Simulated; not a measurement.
# SrCl2 (Fm-3m): from the cell to its phonons

How does SrCl2 (Fm-3m) vibrate, and is this structure a minimum?

Calculated with an electronic-structure code; DFT LDA, scalar-relativistic, plane waves, norm-conserving pseudopotentials.

Most raw output is cut from this account.

## Step 1: The starting structure

It takes space group Fm-3m (No. 225, cubic). Conventional cell: a = 6.977 Å, b = 6.977 Å, c = 6.977 Å, α = 90.00°, β = 90.00°, γ = 90.00°. Sr has 8 Cl at 3.02 Å nearest. Nearest to Cl lie 4 Sr at 3.02 Å. Farther neighbours and most contacts between anions are not listed.

Coordinates:

```cif
data_structure
_symmetry_space_group_name_H-M 'Fm-3m'
_symmetry_Int_Tables_number 225
_cell_length_a 6.9767
_cell_length_b 6.9767
_cell_length_c 6.9767
_cell_angle_alpha 90.000
_cell_angle_beta 90.000
_cell_angle_gamma 90.000
_cell_volume 339.59
loop_
_atom_site_label
_atom_site_type_symbol
_atom_site_symmetry_multiplicity
_atom_site_Wyckoff_symbol
_atom_site_fract_x
_atom_site_fract_y
_atom_site_fract_z
_atom_site_occupancy
Sr1 Sr 4 a 0.00000 0.00000 0.00000 1
Cl1 Cl 8 c 0.25000 0.75000 0.75000 1
```

## Step 2: Relaxation

The cell and atoms are relaxed, since residual forces and stress would shift the frequencies.

Input file input.yaml:

```yaml
crystal:
  lattice:
    - [0.0, 3.48835, 3.48835]
    - [3.48835, 0.0, 3.48835]
    - [3.48835, 3.48835, 0.0]
  atoms:
    - { symbol: Sr, position: [0.0, 0.0, 0.0] }
    - { symbol: Cl, position: [0.25, 0.25, 0.25] }
    - { symbol: Cl, position: [0.75, 0.75, 0.75] }
kpoints:
  mp_grid: { grid: [6, 6, 6] }
hamiltonian:
  xc: lda
  pseudopotentials: { kind: nc }
scf:
  occupations: { method: gaussian, width: 0.02 }
output:
  forces: true
  stress: true
  eigenvalues: true
  write_density: true
  write_potential: true
  elf: true
  volumetric_format: npy
relax:
  adjacent_minimum: "off"
  f_tol: 0.005
  max_steps: 80
  cell: { stress_tol: 0.05 }
```

On the command line:

```
dft run input.yaml --threads 4 --pin off --max-ram 7168MiB --backend cpu --events-out ev --progress --plain --runs-dir out
```

Elapsed: 3.2 s, on 4 threads of Arm Neoverse V1, shared host; peak memory 0.41 GiB; 12 s of CPU time.

Relaxation path:

| step | energy less that of the first step (eV) | largest force component (eV/Å) | pressure (GPa) | volume (Å³) |
| --- | --- | --- | --- | --- |
| 1 | 0.0000 | 0.0000 | -2.86 | 84.90 |
| 2 | -0.0608 | 0.0000 | 0.03 | 78.53 |
| 3* | -0.0607 | 0.0000 | 0.02 | 78.53 |

Relaxation steps marked * repeat the geometry before them on a plane-wave basis chosen anew for their cell, so energy and pressure can jump there.

Forces are held to the 48 operations that the run works with; a distortion that breaks them can't arise in this run.

| conventional cell, symmetrised | before | after | change |
| --- | --- | --- | --- |
| a (Å) | 6.977 | 6.798 | -2.6 % |
| b (Å) | 6.977 | 6.798 | -2.6 % |
| c (Å) | 6.977 | 6.798 | -2.6 % |
| volume (Å³/atom) | 28.30 | 26.18 | -7.5 % |

Final coordinates:

```cif
data_structure
_symmetry_space_group_name_H-M 'P 1'
_symmetry_Int_Tables_number 1
_cell_length_a 4.8067
_cell_length_b 4.8067
_cell_length_c 4.8067
_cell_angle_alpha 60.000
_cell_angle_beta 60.000
_cell_angle_gamma 60.000
_cell_volume 78.53
loop_
_atom_site_label
_atom_site_type_symbol
_atom_site_fract_x
_atom_site_fract_y
_atom_site_fract_z
_atom_site_occupancy
Sr1 Sr 0.00000 0.00000 0.00000 1
Cl2 Cl 0.25000 0.25000 0.25000 1
Cl3 Cl 0.75000 0.75000 0.75000 1
```

Numbers from this step:

```
pressure           : 0.02434 GPa
gap on the k-mesh  : 5.103 eV
volume per atom    : 26.18 Å³
direct gap on mesh : 5.103 eV
```

ELF in the ac plane of a cell with a along [110], b along [-110] and c along [001] of the cube at fractional y = 0.000, with atoms of Sr and Cl within 0.2 Å of it. It is the smooth field of the valence electrons, not physical close to the nuclei.

Ten even steps from '0' (0.00) to '9' (0.87), each cell a mean:
```
489302332138836961123211695
996137887326999831588852489
752279999722577315999995147
111599559951111038984798301
002798118972000059940498400
002799559972000158974798410
002589999851000037999997300
001367887530000024788874100
000012332100000001233221000
000000111000000000011100000
000135665310000002456542100
001479999741000026899986200
002699889962000148998998410
002798228972000158951598510
002698238961000048951698400
421489889941244127997997214
984269999514899623799983269
797224664128978951356531598
179400110049713971011101793
```
Columns run along a (9.6 Å), rows up along c (6.8 Å), edges of the conventional cell, whose origin can differ from the input's. Atoms in or near the plane, at fractional coordinates: Sr at (0.00, 0.00), Sr at (0.50, 0.00), Cl at (0.25, 0.25), Cl at (0.75, 0.25), Cl at (0.25, 0.75), Cl at (0.75, 0.75).

Valence density in the ac plane of a cell with a along [110], b along [-110] and c along [001] of the cube at fractional y = 0.000, with atoms of Sr and Cl within 0.2 Å of it. It is the smooth field of the valence electrons, not physical close to the nuclei.

Values in e/Å³, 10 rows by 16 columns, each cell a mean:
```
2.0 1.0 0.1 0.2 0.2 0.1 0.5 2.0 2.0 1.0 0.1 0.2 0.2 0.1 0.5 2.0
0.4 0.2 0.4 1.2 1.3 0.6 0.2 0.3 0.4 0.2 0.4 1.2 1.3 0.6 0.2 0.3
0.0 0.1 0.6 1.3 1.1 1.0 0.1 0.0 0.0 0.1 0.6 1.3 1.1 1.0 0.1 0.0
0.0 0.0 0.3 0.9 1.1 0.4 0.1 0.0 0.0 0.0 0.3 0.9 1.1 0.4 0.1 0.0
0.0 0.0 0.0 0.1 0.1 0.1 0.0 0.0 0.0 0.0 0.0 0.1 0.1 0.1 0.0 0.0
0.0 0.0 0.1 0.2 0.2 0.1 0.0 0.0 0.0 0.0 0.1 0.2 0.2 0.1 0.0 0.0
0.0 0.1 0.4 1.2 1.3 0.6 0.1 0.0 0.0 0.1 0.4 1.2 1.3 0.6 0.1 0.0
0.0 0.1 0.6 1.4 1.1 1.0 0.2 0.0 0.0 0.1 0.6 1.4 1.1 1.0 0.2 0.0
0.8 0.3 0.3 0.9 1.1 0.4 0.2 0.7 0.8 0.3 0.3 0.9 1.1 0.4 0.2 0.7
1.8 1.2 0.1 0.1 0.1 0.1 0.7 2.0 1.8 1.2 0.1 0.1 0.1 0.1 0.7 2.0
```
Columns run along a (9.6 Å), rows up along c (6.8 Å), edges of the conventional cell, whose origin can differ from the input's. Atoms in or near the plane, at fractional coordinates: Sr at (0.00, 0.00), Sr at (0.50, 0.00), Cl at (0.25, 0.25), Cl at (0.75, 0.25), Cl at (0.25, 0.75), Cl at (0.75, 0.75).

Electrostatic potential energy in the ac plane of a cell with a along [110], b along [-110] and c along [001] of the cube at fractional y = 0.000, with atoms of Sr and Cl within 0.2 Å of it. With pseudopotentials it is smooth inside the atoms' cores, unlike the true potential.

Values in eV, 10 rows by 16 columns, each cell a mean:
```
 -86  -16    5    8    8    7   -6  -68  -86  -16    5    8    8    7   -6  -68
  -3    3    4  -25  -36    1    5   -2   -3    3    4  -25  -36    1    5   -2
   8    9    1  -78 -103  -10    8    8    8    9    1  -78 -103  -10    8    8
  10   10    8   -8  -14    5   10   10   10   10    8   -8  -14    5   10   10
  10   10   10    9    9   10   10   10   10   10   10    9    9   10   10   10
  10   10   10    8    8   10   10   10   10   10   10    8    8   10   10   10
  10   10    6  -25  -36    2   10   10   10   10    6  -25  -36    2   10   10
   7    8    1  -78 -103  -10    8    7    7    8    1  -78 -103  -10    8    7
 -13    1    5   -9  -14    4    3   -9  -13    1    5   -9  -14    4    3   -9
-109  -23    5    9    9    7   -9  -89 -109  -23    5    9    9    7   -9  -89
```
Columns run along a (9.6 Å; values clipped at the 3rd and 97th percentile), rows up along c (6.8 Å), edges of the conventional cell, whose origin can differ from the input's. Atoms in or near the plane, at fractional coordinates: Sr at (0.00, 0.00), Sr at (0.50, 0.00), Cl at (0.25, 0.25), Cl at (0.75, 0.25), Cl at (0.25, 0.75), Cl at (0.75, 0.75).

In this step the volume went from 28.30 to 26.18 Å³/atom.

## Step 3: Tight relaxation

Phonons need a cell at rest on their own settings, so the relaxation is repeated with tight tolerances on forces and stress, using the mesh and the filling of the phonon run that follows.

input.yaml, the sections that differ from step 2:

```yaml
crystal:
  lattice:
    - [0.0, 3.3988813482, 3.3988813482]
    - [3.3988813482, 0.0, 3.3988813482]
    - [3.3988813482, 3.3988813482, 0.0]
  atoms:
    - { symbol: Sr, position: [0.0, 0.0, 0.0] }
    - { symbol: Cl, position: [0.25, 0.25, 0.25] }
    - { symbol: Cl, position: [0.75, 0.75, 0.75] }
scf:
  occupations: { method: fixed }
relax:
  adjacent_minimum: "off"
  f_tol: 0.001
  max_steps: 60
  cell: { stress_tol: 0.01 }
# kpoints, hamiltonian, output: as in step 2
```

Run time: 3.5 s. Hardware: 4 threads; peak memory 0.38 GiB.

Little changed from the start: no atom moved by 0.005 Å and no cell edge by 0.1 %.

This step gave:

* pressure: -0.003513 GPa
* volume per atom: 26.19 Å³

Electrostatic potential energy in the ac plane of a cell with a along [110], b along [-110] and c along [001] of the cube at fractional y = 0.000, with atoms of Sr and Cl within 0.2 Å of it. With pseudopotentials it is smooth inside the atoms' cores, unlike the true potential.

Ten even steps from '_' (-130 eV) to '@' (10 eV), each cell a mean:
```
__--##@@@@@@@@@@@@@@@@##::____++%%@@@@@@@@@@@@@@%%++__
++##%%@@@@@@@@@@@@@@@@%%##++++%%@@@@@@@@@@@@@@@@@@%%++
%%%%@@@@@@@@%%%%@@@@@@@@%%%%%%@@@@@@@@%%##%%@@@@@@@@%%
@@@@@@@@@@##----##@@@@@@@@@@@@@@@@@@%%++::++%%@@@@@@@@
@@@@@@@@@@++____++@@@@@@@@@@@@@@@@@@##::__::##@@@@@@@@
@@@@@@@@@@**----##@@@@@@@@@@@@@@@@@@%%==::++%%@@@@@@@@
@@@@@@@@@@@@####@@@@@@@@@@@@@@@@@@@@@@%%##%%@@@@@@@@@@
@@@@@@@@@@@@@@@@@@@@@@@@@@@@@@@@@@@@@@@@@@@@@@@@@@@@@@
@@@@@@@@@@@@@@@@@@@@@@@@@@@@@@@@@@@@@@@@@@@@@@@@@@@@@@
@@@@@@@@@@@@@@@@@@@@@@@@@@@@@@@@@@@@@@@@@@@@@@@@@@@@@@
@@@@@@@@@@@@@@@@@@@@@@@@@@@@@@@@@@@@@@@@@@@@@@@@@@@@@@
@@@@@@@@@@@@@@@@@@@@@@@@@@@@@@@@@@@@@@@@@@@@@@@@@@@@@@
@@@@@@@@@@%%++**%%@@@@@@@@@@@@@@@@@@@@##++##@@@@@@@@@@
@@@@@@@@@@++....**@@@@@@@@@@@@@@@@@@%%--__--%%@@@@@@@@
@@@@@@@@@@++....**@@@@@@@@@@@@@@@@@@##--__--%%@@@@@@@@
@@@@@@@@@@%%++++%%@@@@@@@@@@@@@@@@@@%%**++##@@@@@@@@@@
##%%@@@@@@@@@@@@@@@@@@@@%%####%%@@@@@@@@@@@@@@@@@@%%##
::++%%@@@@@@@@@@@@@@@@%%++::--##%%@@@@@@@@@@@@@@%%##--
__::##@@@@@@@@@@@@@@@@##..____++%%@@@@@@@@@@@@@@%%==__
```
Columns run along a (9.6 Å; values clipped at the 3rd and 97th percentile), rows up along c (6.8 Å), edges of the conventional cell, whose origin can differ from the input's. Atoms in or near the plane, at fractional coordinates: Sr at (0.00, 0.00), Sr at (0.50, 0.00), Cl at (0.25, 0.25), Cl at (0.75, 0.25), Cl at (0.25, 0.75), Cl at (0.75, 0.75).

ELF in the ac plane of a cell with a along [110], b along [-110] and c along [001] of the cube at fractional y = 0.000, with atoms of Sr and Cl within 0.2 Å of it. It is the smooth field of the valence electrons, not physical close to the nuclei.

Ten even steps from '_' (0.00) to '@' (0.87), each cell a mean:
```
==%%@@--__::----::..--%%%%--**@@**....::--::....**@@++
@@@@**..--##%%%%##--::**@@@@@@%%--..++%%%%%%++::==%%@@
##++::::##@@@@@@@@##::::++####--..++@@@@@@@@@@++..==##
......++@@@@++++@@@@++........__--%%@@%%==##@@%%--__..
____::##@@%%....%%@@##::________++@@@@==__==@@%%==____
____::##@@@@++++@@@@##::______..++%%@@##==##@@%%==..__
____::++%%@@@@@@@@%%++..________--##@@@@@@@@@@##--____
____..--**##%%%%##++--__________::==##%%%%%%##==..____
________..::----::..______________..::----::::..______
____________......____________________......__________
______..--++****++--..____________::==++**++==::..____
____..==##@@@@@@@@##==..________::**%%@@@@@@%%**::____
____::**@@@@%%%%@@@@**::______..==%%@@@@%%@@@@%%==..__
____::##@@%%::::%%@@##::______..++%%@@++..++@@%%++..__
____::**@@%%::--%%@@**..________==%%@@++..**@@%%==____
==::..==%%@@%%%%@@@@==..::====..::##@@@@##@@@@##::..==
@@%%==::**@@@@@@@@++..==%%@@@@**::--##@@@@@@%%--::**@@
##@@##::::==****==..::%%@@##%%@@++..--++**++--..++@@%%
..##@@==____....____==@@##..--@@##..__......__..##@@--
```
Columns run along a (9.6 Å), rows up along c (6.8 Å), edges of the conventional cell, whose origin can differ from the input's. Atoms in or near the plane, at fractional coordinates: Sr at (0.00, 0.00), Sr at (0.50, 0.00), Cl at (0.25, 0.25), Cl at (0.75, 0.25), Cl at (0.25, 0.75), Cl at (0.75, 0.75).

Valence density in the ac plane of a cell with a along [110], b along [-110] and c along [001] of the cube at fractional y = 0.000, with atoms of Sr and Cl within 0.2 Å of it. It is the smooth field of the valence electrons, not physical close to the nuclei.

Ten even steps from '_' (0.0 e/Å³) to '@' (2.4 e/Å³), each cell a mean:
```
++@@==..____________..++@@++%%%%::______________::%%##
@@**::____........____::**@@%%==..____......____..==%%
::..____..--++++--..____..::::..__..::==++==::..__..::
________::**++++**::______________..==**++**==..______
______..--**::::**--______________..++++..++++..______
________::**++++++::______________..==**++**==..______
________..--++++--..________________::==++==::________
__________........____________________......__________
______________________________________________________
______________________________________________________
______________________________________________________
__________..----..__________________..::--::..________
________..==****==..______________..--****++--..______
________--**----**--______________..++++::++++..______
______..--**----**--______________..++++::**++..______
..______::++****++::______..______..--******--..______
++--..__..::----::..__..--++==::____..::--::..____::==
@@@@--________________--@@@@@@**..______________..**@@
::@@++..____________..++@@..++@@::______________::@@++
```
Columns run along a (9.6 Å), rows up along c (6.8 Å), edges of the conventional cell, whose origin can differ from the input's. Atoms in or near the plane, at fractional coordinates: Sr at (0.00, 0.00), Sr at (0.50, 0.00), Cl at (0.25, 0.25), Cl at (0.75, 0.25), Cl at (0.25, 0.75), Cl at (0.75, 0.75).

The forces vanish by symmetry and the pressure is -0.004 GPa, within the tolerances set. The cell now holds 26.19 Å³/atom.

## Step 4: Modes at Γ

The zone centre comes first: it holds the modes that light can see, as far as symmetry allows. The response to a homogeneous field gives the Born charges and the dielectric tensor, and its change with displacement the Raman tensors.

input.yaml, the sections that differ from step 3:

```yaml
crystal:
  lattice:
    - [0.0, 3.3995957201, 3.3995957201]
    - [3.3995957201, 0.0, 3.3995957201]
    - [3.3995957201, 3.3995957201, 0.0]
  atoms:
    - { symbol: Sr, position: [0.0, 0.0, 0.0] }
    - { symbol: Cl, position: [0.25, 0.25, 0.25] }
    - { symbol: Cl, position: [0.75, 0.75, 0.75] }
output:
  eigenvalues: true
phonons:
  method: dfpt
  dielectric: true
  rigid_motions: translations
  raman: true
# kpoints, hamiltonian, scf: as in step 3
# relax: removed
```

It took 1.9 min on 4 threads; peak memory 1.4 GiB; 7.3 min of CPU time.

This step gave:

- sum-rule residual before enforcement: 1.32e-4 eV/Å²
- miss of the charge sum rule: 1.48e-5 e
- point group: m-3m
- highest optical mode at the zone centre (no LO-TO term): 191.5 cm⁻¹
- lowest optical zone-centre mode: 155.3 cm⁻¹
- mean high-frequency dielectric constant: 3.129
- largest Born charge (third of the trace): 2.489 e
- mean static dielectric constant: 7.233
- top of the zone-centre spectrum with the field: 236.1 cm⁻¹

Without the LO-TO term. Patterns of degenerate modes are one choice out of their space. Modes at Γ, with each element's share of the kinetic energy:

| mode | frequency (cm⁻¹) | symmetry | Sr % | Cl % |
| --- | --- | --- | --- | --- |
| 1 | 0.0 | acoustic | 55 | 45 |
| 2 | 0.0 | acoustic | 55 | 45 |
| 3 | 0.0 | acoustic | 55 | 45 |
| 4 | 155.3 | T1u | 45 | 55 |
| 5 | 155.3 | T1u | 45 | 55 |
| 6 | 155.3 | T1u | 45 | 55 |
| 7 | 191.5 | T2g | 0 | 100 |
| 8 | 191.5 | T2g | 0 | 100 |
| 9 | 191.5 | T2g | 0 | 100 |

Displacements in mode 6 (155.3 cm⁻¹), the largest set to 1:
```
Sr1  0.81  0.00  0.00
Cl2 -1.00  0.00  0.00
Cl3 -1.00  0.00  0.00
```

Displacements in mode 9 (191.5 cm⁻¹), the largest set to 1:
```
Sr1  0.00  0.00  0.00
Cl2  0.22  0.06 -1.00
Cl3 -0.22 -0.06  1.00
```

Optical modes at the zone centre, without and with the macroscopic field of the longitudinal modes; each column is sorted by frequency, so a row need not hold one and the same mode. Modes with and without the field, by row:

| rank among optical modes | no field (cm⁻¹) | q along (1, 0, 0) (cm⁻¹) |
| --- | --- | --- |
| 1 | 155.3 | 155.3 |
| 2 | 155.3 | 155.3 |
| 3 | 155.3 | 191.5 |
| 4 | 191.5 | 191.5 |
| 5 | 191.5 | 191.5 |
| 6 | 191.5 | 236.1 |

Born charge (rows field, columns displacement) (e), principal values of the symmetric part by kind of site:

| atom | atoms with these values | low | middle | high | mean |
| --- | --- | --- | --- | --- | --- |
| Sr1 | 1 | 2.49 | 2.49 | 2.49 | 2.49 |
| Cl2 | 2 | -1.24 | -1.24 | -1.24 | -1.24 |

In full for Sr1:

```
2.49 0.00 0.00
0.00 2.49 0.00
0.00 0.00 2.49
```

High-frequency dielectric tensor:

```
3.13 0.00 0.00
0.00 3.13 0.00
0.00 0.00 3.13
```

Static dielectric tensor (ions relaxed, fixed cell):

```
7.23 0.00 0.00
0.00 7.23 0.00
0.00 0.00 7.23
```

Transverse modes. Infrared lines, with heights relative to the strongest:

| position (cm⁻¹) | label | relative intensity |
| --- | --- | --- |
| 155 | T1u | 100 |
| 192 | T2g | 0.0 |

Activity x (w_L - w)^4 (n + 1)/w, 532 nm, 300 K; modes without the macroscopic field alone. Raman lines, with heights relative to the strongest:

| position (cm⁻¹) | label | relative intensity |
| --- | --- | --- |
| 155 | T1u | 0.0 |
| 192 | T2g | 100 |

Before it was imposed, the acoustic sum rule was missed by 1.3e-4 eV/Å² and the charge sum rule by 1.5e-5 e. Small misses are needed for a sound result but don't prove that mesh and cutoff are converged. The lowest optical mode is real, 155 cm⁻¹.

(Part 1 of 2 ends here.)

[Logs are printed without paths, hosts, clocks, repeated set-up lines and the standing remarks that a program may print on its own settings, such as how far it seeks lower states.]

[Hosts, paths, dates, database ids (printed as entryN), source tags and the programs' standing remarks are cut or masked in the printed files.]
